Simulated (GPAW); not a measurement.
# Local fields in the dielectric function of Sr2GaSbO6 (I4/m), part 2 of 2

Wanted: the dielectric function of Sr2GaSbO6 (I4/m), with cost.

GPAW 26.7.0; LDA and many-body steps on it, plane waves.

So far. Step 3 (RPA response): The static value is 4.58. Step 4 (ALDA response): The static value is 4.65.

## (5) RPA response, local-field cutoff (6×6×6 mesh, 168 bands, screening to 15 eV, broadening 0.2 eV)

This step: linear response, RPA, on LDA, plane waves, PAW.

The input, run.py:

```python
import json
import numpy as np
from gpaw.mpi import world
from gpaw.response.df import DielectricFunction

df = DielectricFunction('full.gpw',
    ecut=15,
    nbands=168,
    eta=0.2,
    frequencies={'type': 'nonlinear', 'domega0': 0.05, 'omega2': 10.0},
    intraband=False,
    txt='df.txt')
res = {'optical': {}, 'eels': []}
for d in 'xz':
    y0, y = df.get_dielectric_function(direction=d, xc='RPA', filename=None)
    res['optical'][d] = [y0.real, y0.imag, y.real, y.imag]
res['w'] = df.get_frequencies()
for q_c in [[0.8333333333, 0, 0]]:
    res['eels'].append(df.get_eels_spectrum(q_c=q_c, xc='RPA', filename=None))

if world.rank == 0:
    with open('result.json', 'w') as f:
        json.dump(res, f, default=lambda x: x.tolist())
```

The run is started by

```console
> mpirun -n 4 gpaw python run.py
```

Numbers of over 12 decimals in the logs are rounded to 6 here.

The program printed:

```text
Using integrator: PointIntegrator
NonLinearFrequencyDescriptor(from 0.000 to 84.961 eV, 377 points)
Nonperiodic BCs:  [False False False]
Using integrator: PointIntegrator
NonLinearFrequencyDescriptor(from 0.000 to 84.961 eV, 377 points)
Nonperiodic BCs:  [False False False]

Calculating chi0 body with:
    Ground state adapter containing:
    Number of spins: 1
    Number of kpoints: 216
    Number of irreducible kpoints: 112
    Number of completely occupied states: 37
    Number of partially occupied states: 37
    Occupied states memory: 18.5 M / cpu

    Linear response parametrization:
    q_c: [0.0, 0.0, 0.0]
    Number of frequency points: 377
    Planewave cutoff: 15.0
    Number of bands: 168
    Number of planewaves: 15
    Broadening (eta): 0.2
    comm.size: 4
    kncomm.size: 4
    blockcomm.size: 1

    Memory estimate of potentially large arrays:
        chi0_wGG: 1.294327 M / cpu
Integrating chi0 body.

Symmetries of q_c:
    Direct symmetries (Uq -> q): 2
    Indirect symmetries (TUq -> q): 0
In total 2 allowed symmetries.

  [... matrices ...]
112 groups of equivalent kpoints. 48.148148% reduction.

Integral kind: spectral function

Calculating chi0 optical extensions with:
    Ground state adapter containing:
    Number of spins: 1
    Number of kpoints: 216
    Number of irreducible kpoints: 112
    Number of completely occupied states: 37
    Number of partially occupied states: 37
    Occupied states memory: 18.5 M / cpu

    Linear response parametrization:
    Number of frequency points: 377
    Planewave cutoff: 15.0
    Number of bands: 168
    Number of planewaves: 15
    Broadening (eta): 0.2
Integrating chi0 head and wings.

Symmetries of q_c:
    Direct symmetries (Uq -> q): 2
    Indirect symmetries (TUq -> q): 0
In total 2 allowed symmetries.

  [... matrices ...]
112 groups of equivalent kpoints. 48.148148% reduction.

Integral kind: spectral function wings

Calculating chi0 body with:
    Ground state adapter containing:
    Number of spins: 1
    Number of kpoints: 216
    Number of irreducible kpoints: 112
    Number of completely occupied states: 37
    Number of partially occupied states: 37
    Occupied states memory: 18.5 M / cpu

    Linear response parametrization:
    q_c: [0.8333333333, 0.0, 0.0]
    Number of frequency points: 377
    Planewave cutoff: 15.0
    Number of bands: 168
    Number of planewaves: 15
    Broadening (eta): 0.2
    comm.size: 4
    kncomm.size: 4
    blockcomm.size: 1

    Memory estimate of potentially large arrays:
        chi0_wGG: 1.294327 M / cpu
Integrating chi0 body.

Symmetries of q_c:
    Direct symmetries (Uq -> q): 1
    Indirect symmetries (TUq -> q): 0
In total 1 allowed symmetries.

  [... matrices ...]
216 groups of equivalent kpoints. 0.0% reduction.

Integral kind: spectral function
```

Run time: 3.6 min. Hardware: 4 MPI ranks of Intel Xeon Platinum 8488C (Sapphire Rapids), shared host; peak memory 2.3 GiB.

This step gave:

| Property | Result |
| --- | --- |
| ε at zero frequency | 4.785 |
| the same without local fields | 4.846 |

The static value is 4.78.

The ε₂ has structure finer than the step of the table below, so its rows give means over 1 eV, whole bins alone (the curve runs from 0 to 39.8 eV). Peaks (eV: height): xx, no local fields 8.2: 5.36, 12.8: 3.06, 22.4: 2.75; xx, local fields 8.2: 5.28, 12.8: 3.12, 21.0: 2.06; zz, no local fields 7.8: 5.74, 22.2: 2.77; zz, local fields 7.8: 5.57.

RPA, broadening 0.2 eV. ε₂ against photon energy; means over each step:

| photon energy (eV) | xx, no local fields | xx, local fields | zz, no local fields | zz, local fields |
| --- | --- | --- | --- | --- |
| 1 | 0.112 | 0.105 | 0.0969 | 0.0946 |
| 2 | 0.922 | 0.860 | 0.811 | 0.792 |
| 3 | 1.46 | 1.39 | 1.28 | 1.25 |
| 4 | 1.47 | 1.41 | 1.32 | 1.27 |
| 5 | 1.48 | 1.43 | 1.41 | 1.35 |
| 6 | 2.19 | 2.17 | 2.44 | 2.40 |
| 7 | 3.80 | 3.74 | 4.36 | 4.26 |
| 8 | 5.18 | 5.06 | 5.55 | 5.42 |
| 9 | 4.99 | 4.88 | 4.71 | 4.63 |
| 10 | 3.51 | 3.53 | 3.18 | 3.17 |
| 11 | 2.72 | 2.75 | 2.72 | 2.75 |
| 12 | 2.29 | 2.34 | 2.69 | 2.73 |
| 13 | 2.81 | 2.87 | 2.87 | 2.93 |
| 14 | 1.70 | 1.72 | 1.80 | 1.82 |
| 15 | 1.42 | 1.43 | 1.51 | 1.51 |
| 16 | 1.60 | 1.67 | 1.65 | 1.70 |
| 17 | 1.75 | 1.78 | 1.68 | 1.71 |
| 18 | 1.36 | 1.40 | 1.35 | 1.36 |
| 19 | 1.19 | 1.46 | 1.15 | 1.32 |
| 20 | 1.36 | 1.78 | 1.14 | 1.69 |
| 21 | 2.02 | 1.98 | 1.46 | 1.73 |
| 22 | 2.56 | 1.60 | 2.52 | 1.58 |
| 23 | 2.21 | 1.30 | 2.48 | 1.58 |
| 24 | 1.34 | 1.28 | 1.57 | 1.38 |
| 25 | 0.919 | 1.35 | 1.00 | 1.27 |
| 26 | 0.608 | 0.873 | 0.566 | 0.876 |
| 27 | 0.516 | 0.694 | 0.461 | 0.680 |
| 28 | 0.416 | 0.526 | 0.371 | 0.488 |
| 29 | 0.376 | 0.478 | 0.350 | 0.435 |
| 30 | 0.296 | 0.343 | 0.292 | 0.332 |
| 31 | 0.285 | 0.315 | 0.294 | 0.324 |
| 32 | 0.277 | 0.295 | 0.295 | 0.314 |
| 33 | 0.264 | 0.281 | 0.301 | 0.318 |
| 34 | 0.259 | 0.258 | 0.265 | 0.266 |
| 35 | 0.248 | 0.235 | 0.238 | 0.225 |
| 36 | 0.249 | 0.239 | 0.242 | 0.227 |
| 37 | 0.237 | 0.236 | 0.226 | 0.221 |
| 38 | 0.252 | 0.250 | 0.246 | 0.235 |
| 39 | 0.244 | 0.241 | 0.243 | 0.228 |

## (6) RPA response, fewer bands (6×6×6 mesh, 42 bands, screening to 50 eV, broadening 0.2 eV)

run.py, as its differences from that of step 5:

```diff
@@ -6,4 +6,4 @@
 df = DielectricFunction('full.gpw',
-    ecut=15,
-    nbands=168,
+    ecut=50,
+    nbands=42,
     eta=0.2,
@@ -17,3 +17,3 @@
 res['w'] = df.get_frequencies()
-for q_c in [[0.8333333333, 0, 0]]:
+for q_c in []:
     res['eels'].append(df.get_eels_spectrum(q_c=q_c, xc='RPA', filename=None))
```

The run is started by

```console
> mpirun -n 4 gpaw python run.py
```

The program printed:

```text
Using integrator: PointIntegrator
NonLinearFrequencyDescriptor(from 0.000 to 40.316 eV, 303 points)
Nonperiodic BCs:  [False False False]
Using integrator: PointIntegrator
NonLinearFrequencyDescriptor(from 0.000 to 40.316 eV, 303 points)
Nonperiodic BCs:  [False False False]

Calculating chi0 body with:
    Ground state adapter containing:
    Number of spins: 1
    Number of kpoints: 216
    Number of irreducible kpoints: 112
    Number of completely occupied states: 37
    Number of partially occupied states: 37
    Occupied states memory: 18.5 M / cpu

[...]
Ground state adapter containing:
    Number of spins: 1
    Number of kpoints: 216
    Number of irreducible kpoints: 112
    Number of completely occupied states: 37
    Number of partially occupied states: 37
    Occupied states memory: 18.5 M / cpu

    Linear response parametrization:
    Number of frequency points: 303
    Planewave cutoff: 50.0
    Number of bands: 42
    Number of planewaves: 113
    Broadening (eta): 0.2
Integrating chi0 head and wings.

Symmetries of q_c:
    Direct symmetries (Uq -> q): 2
    Indirect symmetries (TUq -> q): 0
In total 2 allowed symmetries.

  [... matrices ...]
112 groups of equivalent kpoints. 48.148148% reduction.

Integral kind: spectral function wings
```

Run time: 21 s. Hardware: 4 MPI ranks; peak memory 2.2 GiB; 84 s of CPU time.

Numbers from this step:

| Item | Value |
| --- | --- |
| ε at zero frequency | 3.118 |
| the same without local fields | 3.253 |

## (7) RPA response, scissors (6×6×6 mesh, 168 bands, screening to 50 eV, broadening 0.2 eV)

run.py, as its differences from that of step 6:

```diff
@@ -7,3 +7,3 @@
     ecut=50,
-    nbands=42,
+    nbands=168,
     eta=0.2,
@@ -11,2 +11,3 @@
     intraband=False,
+    eshift=0.5,
     txt='df.txt')
```

The run is started by

```console
> mpirun -n 4 gpaw python run.py
```

The program printed:

```text
Using integrator: PointIntegrator
NonLinearFrequencyDescriptor(from 0.000 to 84.961 eV, 377 points)
Nonperiodic BCs:  [False False False]
Using integrator: PointIntegrator
NonLinearFrequencyDescriptor(from 0.000 to 84.961 eV, 377 points)
Nonperiodic BCs:  [False False False]

Calculating chi0 body with:
    Ground state adapter containing:
    Number of spins: 1
    Number of kpoints: 216
    Number of irreducible kpoints: 112
    Number of completely occupied states: 37
    Number of partially occupied states: 37
    Occupied states memory: 18.5 M / cpu

[...]
Ground state adapter containing:
    Number of spins: 1
    Number of kpoints: 216
    Number of irreducible kpoints: 112
    Number of completely occupied states: 37
    Number of partially occupied states: 37
    Occupied states memory: 18.5 M / cpu

    Linear response parametrization:
    Number of frequency points: 377
    Planewave cutoff: 50.0
    Number of bands: 168
    Number of planewaves: 113
    Broadening (eta): 0.2
Integrating chi0 head and wings.

Symmetries of q_c:
    Direct symmetries (Uq -> q): 2
    Indirect symmetries (TUq -> q): 0
In total 2 allowed symmetries.

  [... matrices ...]
112 groups of equivalent kpoints. 48.148148% reduction.

Integral kind: spectral function wings
```

Elapsed: 2.2 min, on 4 MPI ranks; peak memory 2.7 GiB.

This step gave:

* ε at zero frequency: 4.330
* the same without local fields: 4.574

The static value is 4.33.

## (8) RPA response, no empty band (6×6×6 mesh, 37 bands, screening to 30 eV, broadening 0.2 eV)

run.py, as its differences from that of step 7:

```diff
@@ -6,4 +6,4 @@
 df = DielectricFunction('full.gpw',
-    ecut=50,
-    nbands=168,
+    ecut=30,
+    nbands=37,
     eta=0.2,
@@ -11,3 +11,2 @@
     intraband=False,
-    eshift=0.5,
     txt='df.txt')
```

The run is started by

```console
> mpirun -n 4 gpaw python run.py
```

The program printed:

```text
Using integrator: PointIntegrator
NonLinearFrequencyDescriptor(from 0.000 to 32.214 eV, 277 points)
Nonperiodic BCs:  [False False False]
Using integrator: PointIntegrator
NonLinearFrequencyDescriptor(from 0.000 to 32.214 eV, 277 points)
Nonperiodic BCs:  [False False False]

Calculating chi0 body with:
    Ground state adapter containing:
    Number of spins: 1
    Number of kpoints: 216
    Number of irreducible kpoints: 112
    Number of completely occupied states: 37
    Number of partially occupied states: 37
    Occupied states memory: 18.5 M / cpu

[...]
Ground state adapter containing:
    Number of spins: 1
    Number of kpoints: 216
    Number of irreducible kpoints: 112
    Number of completely occupied states: 37
    Number of partially occupied states: 37
    Occupied states memory: 18.5 M / cpu

    Linear response parametrization:
    Number of frequency points: 277
    Planewave cutoff: 30.0
    Number of bands: 37
    Number of planewaves: 59
    Broadening (eta): 0.2
Integrating chi0 head and wings.

Symmetries of q_c:
    Direct symmetries (Uq -> q): 2
    Indirect symmetries (TUq -> q): 0
In total 2 allowed symmetries.

  [... matrices ...]
112 groups of equivalent kpoints. 48.148148% reduction.

Integral kind: spectral function wings
```

Elapsed: 19 s, on 4 MPI ranks; peak memory 1.9 GiB; 75 s of CPU time.

This step gave:

```yaml
eps_at_zero_frequency: 1
the_same_without_local_fields: 1
```

The run ended normally, though the input holds a fault or crude settings.

The fault put into this input: no empty band.

## (9) The runs together

Times are wall times on 4 MPI ranks of Intel Xeon Platinum 8488C (Sapphire Rapids), shared host, good to a factor of about two.

| run | ε(0) | without local fields | time |
| --- | --- | --- | --- |
| RPA response | 4.58 | 4.85 | 8.6 min |
| ALDA response | 4.65 | 4.85 | 4.1 min |
| RPA response, local-field cutoff (6×6×6 mesh, 168 bands, screening to 15 eV, broadening 0.2 eV) | 4.78 | 4.85 | 3.6 min |
| RPA response, fewer bands (6×6×6 mesh, 42 bands, screening to 50 eV, broadening 0.2 eV) | 3.12 | 3.25 | 21 s |
| RPA response, scissors (6×6×6 mesh, 168 bands, screening to 50 eV, broadening 0.2 eV) | 4.33 | 4.57 | 2.2 min |

## (10) Summary of results

| Quantity | Value |
| --- | --- |
| RPA response | ε(0) 4.58 |
| ALDA response | ε(0) 4.65 |
| RPA response, local-field cutoff (6×6×6 mesh, 168 bands, screening to 15 eV, broadening 0.2 eV) | ε(0) 4.78 |
| RPA response, fewer bands (6×6×6 mesh, 42 bands, screening to 50 eV, broadening 0.2 eV) | ε(0) 3.12 |
| RPA response, scissors (6×6×6 mesh, 168 bands, screening to 50 eV, broadening 0.2 eV) | ε(0) 4.33 |

What this shows: In the optical limit the electronic ε(0) is 4.58, against 4.85 without local fields. ALDA response: ε(0) = 4.65. RPA response, local-field cutoff (6×6×6 mesh, 168 bands, screening to 15 eV, broadening 0.2 eV): ε(0) = 4.78. RPA response, fewer bands (6×6×6 mesh, 42 bands, screening to 50 eV, broadening 0.2 eV): ε(0) = 3.12. RPA response, scissors (6×6×6 mesh, 168 bands, screening to 50 eV, broadening 0.2 eV): ε(0) = 4.33. ε(0) converges slowly with a Γ-centred mesh, and this one is not shown settled. Unless a shift is named, the levels are those of the density functional, and only a kernel with a long-range part can bind an exciton.

[Paths, hosts, dates, memory and timing lines, banners, echoed tables and standing remarks are left out of the program output.]

[Logs are printed without paths, hosts, clocks, repeated set-up lines and the standing remarks that a program may print on its own settings, such as how far it seeks lower states.]

[Runs of the session that timed out or met a known fault of the program may be left out.]

[Hosts, paths, dates, database ids (printed as entryN), source tags and the programs' standing remarks are cut or masked in the printed files.]
